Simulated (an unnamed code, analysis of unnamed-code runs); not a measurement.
## BaF2(111): segregation of V_F

Question: does neutral V_F prefer the (111) surface of BaF2 or the inside, and by how much? The same defect is put at one site in each of several layers from the top towards the middle of one slab. Model: a cell of 36 host atoms with 1 F taken out.

Method: plane-wave PAW DFT, PBE; a slab with vacuum, neutral defects, in the unnamed code.

Report form: the programs' logs are mostly left out.

## 1. The structure

The cell holds 35 atoms: 12 Ba and 23 F. Cell: a = 8.805 Å, b = 8.805 Å, c = 22.000 Å, α = 90.0°, β = 90.0°, γ = 120.0°. It derives from BaF2 (space group Fm-3m), repeated 2×2×1. Vacuum lies along c. Nearest the centre at fractional (0.168, 0.334, 0.701): Ba9 at 2.67 Å, Ba1 at 2.67 Å, Ba27 at 2.67 Å, F5 at 3.08 Å, F13 at 3.08 Å, F22 at 3.08 Å, F16 at 4.32 Å, F34 at 4.32 Å.

Coordinates:

```xyz
35
Lattice="8.8045 0.0000 0.0000 -4.4023 7.6249 0.0000 0.0000 0.0000 22.0000" Properties=species:S:1:pos:R:3
Ba    0.0070    0.0014   14.5978
Ba    0.0074    2.5430    7.4015
Ba    2.2084    1.2722   10.9996
F     0.0073    2.5429   10.0720
F     2.2081    1.2721   13.6766
F     0.0076    0.0013    6.5755
F     2.2088    1.2723    8.3225
F     0.0070    0.0015   11.9276
Ba   -2.1937    3.8138   14.5975
Ba   -2.1933    6.3555    7.4015
Ba    0.0077    5.0848   10.9995
F    -2.1938    6.3556   10.0721
F     0.0071    5.0850   13.6768
F    -2.1937    3.8138    6.5746
F     0.0075    5.0845    8.3230
F    -2.1934    3.8137   11.9274
F    -2.1943    6.3553   15.4240
Ba    4.4093    0.0015   14.5979
Ba    4.4098    2.5428    7.4014
Ba    6.6108    1.2721   10.9996
F     4.4093    2.5430   10.0725
F     6.6102    1.2720   13.6768
F     4.4105    0.0010    6.5753
F     6.6108    1.2722    8.3231
F     4.4094    0.0014   11.9273
F     4.4092    2.5434   15.4238
Ba    2.2084    3.8141   14.5976
Ba    2.2091    6.3552    7.4016
Ba    4.4100    5.0845   10.9995
F     2.2088    6.3553   10.0723
F     4.4093    5.0848   13.6765
F     2.2088    3.8138    6.5753
F     4.4101    5.0844    8.3229
F     2.2081    3.8140   11.9276
F     2.2079    6.3555   15.4245
```

The cell's shortest repeat is 8.8 Å.

## 2. The clean slab

The slab is cut stoichiometric, symmetric and without a dipole, at the in-plane lattice of the database's bulk structure, and all its atoms relax. Miller indices refer to pymatgen's conventional standard cell, whose axes can be ordered otherwise than in the space-group symbol.

slab/input.yaml reads:

```yaml
crystal:
  lattice:
    - [4.402256, 0.0, 0.0]
    - [-2.201128, 3.812466, 0.0]
    - [0.0, 0.0, 22.0]
  atoms:
    - { symbol: Ba, position: [0.0, 0.0, 0.6633831] }
    - { symbol: Ba, position: [0.3333333, 0.6666667, 0.3366169] }
    - { symbol: Ba, position: [0.6666667, 0.3333333, 0.5] }
    - { symbol: F, position: [0.3333333, 0.6666667, 0.4591542] }
    - { symbol: F, position: [0.6666667, 0.3333333, 0.6225373] }
    - { symbol: F, position: [0.0, 0.0, 0.2957712] }
    - { symbol: F, position: [0.6666667, 0.3333333, 0.3774627] }
    - { symbol: F, position: [0.0, 0.0, 0.5408458] }
    - { symbol: F, position: [0.3333333, 0.6666667, 0.7042288] }
basis:
  ecutwfc: 420
  xc_grid: 2
hamiltonian:
  xc: pbe
kpoints:
  mp_grid: { grid: [4, 4, 1] }
scf:
  occupations: { method: fermi_dirac, width: 0.01 }
  max_iter: 80
relax:
  f_tol: 0.01
  max_steps: 100
  random_displacement: { amplitude: 0.03, seed: 9562 }
output:
  forces: true
  eigenvalues: true
```

The run is started by

```
$ dft run input.yaml --threads 4 --pin off --max-ram 15073MiB --backend cpu --events-out ev --progress --plain --runs-dir out
```

Wall time 25 s (4 threads of Arm Neoverse V1, shared host); peak memory 0.73 GiB.

Relaxation path:

```tsv
step	energy less that of the first step (eV)	largest force component (eV/Å)
1	0.0000	0.4251
2	0.1892	1.4444
3	-0.0207	0.3027
4	-0.0350	0.0994
5	-0.0381	0.0053
6	-0.0381	0.0053
```

Relaxation step 2 was tried and not accepted.

The atoms that moved most (Å, from the sites as typed, ahead of the random displacement, the mean shift of all atoms taken out):

```tsv
atom	dx	dy	dz	length
F9	0.000	0.000	-0.074	0.074
F6	0.000	0.000	0.074	0.074
F8	0.000	0.000	0.028	0.028
F4	0.000	0.000	-0.028	0.028
F7	0.000	0.000	0.022	0.022
F5	0.000	0.000	-0.022	0.022
```

With the common shift taken out, atoms move by up to 0.07 Å from the bulk-cut sites, and by up to 0.07 Å along the normal.

On a dense mesh the slab's energy differs by under 1 meV an atom, so the sampling is kept; the layers are compared at one sampling, where most of this error should cancel, which was not tested.

## 3. Does the supercell reconstruct?

The clean supercell is relaxed from displaced atoms, since a reconstruction that only the larger cell allows would otherwise be counted to the defect.

pristine.relax/input.yaml reads:

```yaml
crystal:
  lattice:
    - [8.804512, 0.0, 0.0]
    - [-4.402256, 7.624932, 0.0]
    - [0.0, 0.0, 22.0]
  atoms:
    - { symbol: Ba, position: [0.00087692, 0.00017485, 0.66338034] }
    - { symbol: Ba, position: [0.16765328, 0.33352543, 0.3365899] }
    - { symbol: Ba, position: [0.33424277, 0.16687331, 0.49998601] }
    - { symbol: F, position: [0.16760636, 0.33351555, 0.4578863] }
[... 26 atom lines left out ...]
    - { symbol: F, position: [0.66760636, 0.83351555, 0.4578863] }
    - { symbol: F, position: [0.83419794, 0.66681401, 0.62151542] }
    - { symbol: F, position: [0.50098012, 0.50017495, 0.29913202] }
    - { symbol: F, position: [0.83431056, 0.66685616, 0.3784582] }
    - { symbol: F, position: [0.50092198, 0.50017595, 0.54208675] }
    - { symbol: F, position: [0.6675304, 0.83348377, 0.70083842] }
basis:
  ecutwfc: 420
  xc_grid: 2
hamiltonian:
  xc: pbe
kpoints:
  mp_grid: { grid: [2, 2, 1] }
scf:
  occupations: { method: fermi_dirac, width: 0.01 }
  max_iter: 80
output:
  forces: true
relax:
  f_tol: 0.015
  max_steps: 80
  random_displacement: { amplitude: 0.05, seed: 9571 }
```

Wall time 75 s (4 threads); peak memory 4.7 GiB; 4.8 min of CPU time.

Atoms end at most 0.01 Å from the small cell's positions, so the small cell's structure is at least a local minimum.

## 4. The defect, layer by layer

Each layer's defect is relaxed from random displacements. Layer 1 is shown in full.

layer1_M1.relax/input.yaml reads:

```yaml
crystal:
  lattice:
    - [8.804512, 0.0, 0.0]
    - [-4.402256, 7.624932, 0.0]
    - [0.0, 0.0, 22.0]
  atoms:
    - { symbol: Ba, position: [0.00089021, 0.00018079, 0.66353774] }
    - { symbol: Ba, position: [0.16759595, 0.3335048, 0.33643335] }
    - { symbol: Ba, position: [0.33425258, 0.1668539, 0.49998192] }
    - { symbol: F, position: [0.1675856, 0.3335018, 0.45781696] }
    - { symbol: F, position: [0.33420879, 0.16683049, 0.62166387] }
    - { symbol: F, position: [0.0009519, 0.00016781, 0.29888665] }
    - { symbol: F, position: [0.33429565, 0.16685462, 0.37829365] }
    - { symbol: F, position: [0.00089407, 0.00019143, 0.54216337] }
[... 23 atom lines left out ...]
    - { symbol: F, position: [0.50095681, 0.50017301, 0.29887917] }
    - { symbol: F, position: [0.83429961, 0.66681286, 0.37831552] }
    - { symbol: F, position: [0.50089467, 0.50020339, 0.54216475] }
    - { symbol: F, position: [0.66752514, 0.83352094, 0.70111344] }
basis:
  ecutwfc: 420
  xc_grid: 2
hamiltonian:
  xc: pbe
kpoints:
  mp_grid: { grid: [2, 2, 1] }
magnetization:
  spin_polarized: true
  initial_magnetization: 1
  spin_locking: { lock_magnetization: hard }
scf:
  occupations: { method: fermi_dirac, width: 0.01 }
  max_iter: 80
output:
  forces: true
relax:
  f_tol: 0.03
  max_steps: 90
  random_displacement: { amplitude: 0.05, seed: 9563 }
```

Run time: 3.1 min. Hardware: 4 threads; peak memory 5.2 GiB.

Relaxation path:

```tsv
step	energy less that of the first step (eV)	largest force component (eV/Å)
1	0.0000	0.6173
2	0.1412	0.9534
3	-0.2344	0.1127
4	-0.2464	0.0288
```

Relaxation step 2 was tried and not accepted.

The atoms that moved most (Å, from the sites as typed, ahead of the random displacement, the mean shift of all atoms taken out):

```tsv
atom	dx	dy	dz	length
F13	0.003	-0.074	0.025	0.079
F22	0.064	0.037	0.026	0.078
F5	-0.061	0.036	0.025	0.075
F17	-0.003	-0.001	-0.073	0.073
F35	0.005	-0.002	-0.072	0.072
F26	0.002	0.004	-0.070	0.070
Ba9	-0.049	0.030	-0.006	0.058
Ba27	0.050	0.028	-0.006	0.057
```

The relaxed structure:

```xyz
35
Lattice="8.8045 0.0000 0.0000 -4.4023 7.6249 0.0000 0.0000 0.0000 22.0000" Properties=species:S:1:pos:R:3
Ba    0.0095   -0.0555   14.5817
Ba    0.0102    2.5408    7.4000
Ba    2.2098    1.2710   11.0031
F     0.0120    2.5413   10.0771
F     2.1502    1.3059   13.6919
F     0.0104    0.0004    6.5832
F     2.2123    1.2690    8.3258
F     0.0109   -0.0145   11.9089
Ba   -2.2395    3.8418   14.5820
Ba   -2.1879    6.3554    7.3894
Ba    0.0098    5.0794   11.0028
F    -2.1818    6.3590   10.0658
F     0.0129    5.0089   13.6925
F    -2.1895    3.8101    6.5821
F     0.0089    5.0828    8.3244
F    -2.2023    3.8206   11.9079
F    -2.1940    6.3529   15.3412
Ba    4.4133    0.0002   14.6256
Ba    4.4124    2.5381    7.3913
Ba    6.6154    1.2708   11.0042
F     4.4145    2.5317   10.0654
F     6.6770    1.3075   13.6934
F     4.4120    0.0000    6.5728
F     6.6139    1.2704    8.3268
F     4.4141   -0.0009   11.9673
F     4.4145    2.5454   15.3445
Ba    2.2615    3.8400   14.5821
Ba    2.2066    6.3566    7.3917
Ba    4.4121    5.0833   10.9581
F     2.2012    6.3586   10.0645
F     4.4120    5.0841   13.6442
F     2.2091    3.8097    6.5839
F     4.4128    5.0824    8.3073
F     2.2244    3.8197   11.9080
F     2.2158    6.3515   15.3435
```

Neighbours of the ideal centre at the end:

```tsv
atom	distance (Å)
Ba9	2.728
Ba1	2.732
Ba27	2.734
F22	3.013
F13	3.013
F5	3.020
F16	4.344
F8	4.347
F34	4.348
F26	4.398
F17	4.401
F35	4.403
```

All relaxations:

```tsv
layer	depth (Å)	moment (μB)	outcome	structures computed	largest displacement from the input (Å)	time
1	0.00	1	converged	4	0.08	3.1 min
2	1.75	1	converged	4	0.05	2.9 min
3	3.50	1	converged	4	0.09	2.7 min
```

The relaxation ends 7.0 meV an atom lower than the displaced start, with a largest force component of 0.029 eV/Å.

## 5. Energies and states

Single points on the relaxed structures give the energies, all at one sampling, and show where the defect's states lie.

layer1_M1.point.pbe/input.yaml reads:

```yaml
crystal:
  lattice:
    - [8.804512, 0.0, 0.0]
    - [-4.402256, 7.624932, 0.0]
    - [0.0, 0.0, 22.0]
  atoms:
    - { symbol: Ba, position: [-0.0025649, -0.00727821, 0.66280495] }
    - { symbol: Ba, position: [0.16777211, 0.3332283, 0.33636499] }
[... 2 atom lines left out ...]
    - { symbol: F, position: [0.3298437, 0.17126557, 0.6223596] }
[... 3 atom lines left out ...]
    - { symbol: Ba, position: [-0.00243148, 0.50384649, 0.66281919] }
[... 3 atom lines left out ...]
    - { symbol: F, position: [0.32991665, 0.6569046, 0.62238526] }
[... 8 atom lines left out ...]
    - { symbol: F, position: [0.84410382, 0.17147971, 0.62242842] }
[... 4 atom lines left out ...]
    - { symbol: Ba, position: [0.50865991, 0.50361154, 0.66282146] }
[... 7 atom lines left out ...]
    - { symbol: F, position: [0.66816111, 0.83299251, 0.69743356] }
basis:
  ecutwfc: 420
  xc_grid: 2
hamiltonian:
  xc: pbe
kpoints:
  mp_grid: { grid: [2, 2, 1] }
magnetization:
  spin_polarized: true
  initial_magnetization: 1
  spin_locking: { lock_magnetization: hard }
scf:
  occupations: { method: fermi_dirac, width: 0.01 }
  max_iter: 80
output:
  forces: true
  eigenvalues: true
  eigenstates: { localisation: true }
  populations: true
  efg: {}
checkpoint:
  write: "../layer1_M1.point.pbe.run"
  compress: false
  write_wavefunctions: false
  write_every: 100000
```

Run time: 1.7 min. Hardware: 4 threads; peak memory 5.3 GiB; 6.5 min of CPU time.

From eigenstates.tsv, first k-point; energies on the run's zero. The participation number counts the atoms that a state is spread over, of 35; bands count from 0.

```tsv
spin	band	energy (eV)	occupation	participation	largest share on	share
down	134	-2.459	1.00	5.8	F14	0.25
down	135	-2.407	1.00	3.2	F23	0.51
down	136	-2.394	1.00	2.9	F6	0.51
down	137	-2.393	1.00	2.9	F14	0.49
down	138	-2.368	1.00	7.9	F6	0.18
down	139	-2.368	1.00	7.9	F32	0.18
down	140	3.556	0.00	11.0	Ba1	0.14
down	141	3.992	0.00	9.1	F23	0.16
down	142	4.637	0.00	16.4	Ba9	0.10
down	143	4.794	0.00	26.0	Ba27	0.07
down	144	4.796	0.00	26.0	Ba1	0.08
up	135	-2.407	1.00	3.2	F23	0.51
up	136	-2.394	1.00	2.9	F6	0.51
up	137	-2.393	1.00	2.9	F14	0.49
up	138	-2.368	1.00	7.9	F6	0.18
up	139	-2.368	1.00	7.9	F32	0.18
up	140	2.881	1.00	6.7	Ba1	0.21
up	141	3.962	0.00	9.0	F23	0.16
up	142	4.363	0.00	10.4	Ba1	0.12
up	143	4.660	0.00	14.1	Ba1	0.11
up	144	4.734	0.00	19.3	Ba27	0.11
up	145	4.737	0.00	19.3	Ba1	0.11
```

Under PBE, periodic cell with vacuum at the first k-point of a 2×2×1 Γ-centred mesh, the highest filled state is spin up, spread over 7 of 35 atoms, and the lowest empty one, 0.67 eV above it, is spin down, spread over 11 of 35 atoms.

Valence electrons by atom (Löwdin), nearest atoms first, with the excess over far atoms of the same element, which can also hold differences between inequivalent host sites (the log counts sites from 0):

```tsv
atom	distance from the centre (Å)	electrons	excess
Ba9	2.73	8.341	0.161
Ba1	2.73	8.342	0.161
Ba27	2.73	8.342	0.161
F22	3.01	7.795	0.002
F13	3.01	7.795	0.002
F5	3.02	7.795	0.002
F16	4.34	7.789	-0.005
F8	4.35	7.789	-0.005
```

The atoms' spheres hold 0.10 of the 1 μB, none over 0.03 μB.

Contact couplings A = (2/3) μ0 ge μB gN μN ρs / (2S h), for each element's most abundant magnetic isotope:

```tsv
atom	isotope	distance from the centre (Å)	contact spin density (e/Å³)	A (MHz)
Ba1	137Ba	2.73	4.24	314.2
Ba27	137Ba	2.73	4.23	313.8
Ba9	137Ba	2.73	4.23	313.8
F31	19F	5.38	0.212	132.0
F13	19F	3.01	0.0834	52.0
F22	19F	3.01	0.0833	51.9
F5	19F	3.02	0.0831	51.8
Ba18	137Ba	5.14	0.418	30.9
F35	19F	4.40	0.0410	25.5
F26	19F	4.40	0.0409	25.5
```

Against the clean slab and F (F2 molecule):

```tsv
layer	depth (Å)	total moment (μB)	formation energy (eV)	against the deepest layer (eV)
1	0.00	1	6.11	-0.24
2	1.75	1	6.37	0.02
3	3.50	1	6.35	0.00
```

## 6. Outcome

* highest less deepest of the layers obtained (PBE): -0.24 eV
* layer of the lowest energy (PBE): 1

Under PBE V_F is 0.24 eV lower in layer 1 than in layer 3, 3.5 Å down, so it segregates to the surface. At 600 K the Boltzmann factor between the best layer and the deepest is about 97 a site, entropy of vibration left out. The two deepest layers differ by 0.02 eV, so the energy levels off towards the middle. The clean slab's gap at this sampling is 6.17 eV. Limits: neutral states alone; one site a layer, which need not be the same crystallographic site in every layer, at most four layers; one defect on one side of the slab, 8.8 Å from its images and with no dipole correction; the deepest layer of so thin a slab is not yet bulk, and the thickness was not varied; the in-plane lattice is the database's, not relaxed here; no adsorbates, no temperature.

[Logs are printed without paths, hosts, clocks, repeated set-up lines and the standing remarks that a program may print on its own settings, such as how far it seeks lower states.]

[Hosts, paths, dates, database ids (printed as entryN), source tags and the programs' standing remarks are cut or masked in the printed files.]

[Maps of the electrostatic potential energy from the unnamed code leave out the sawtooth potential of an applied field or a dipole correction, so their vacuum need not be flat.]
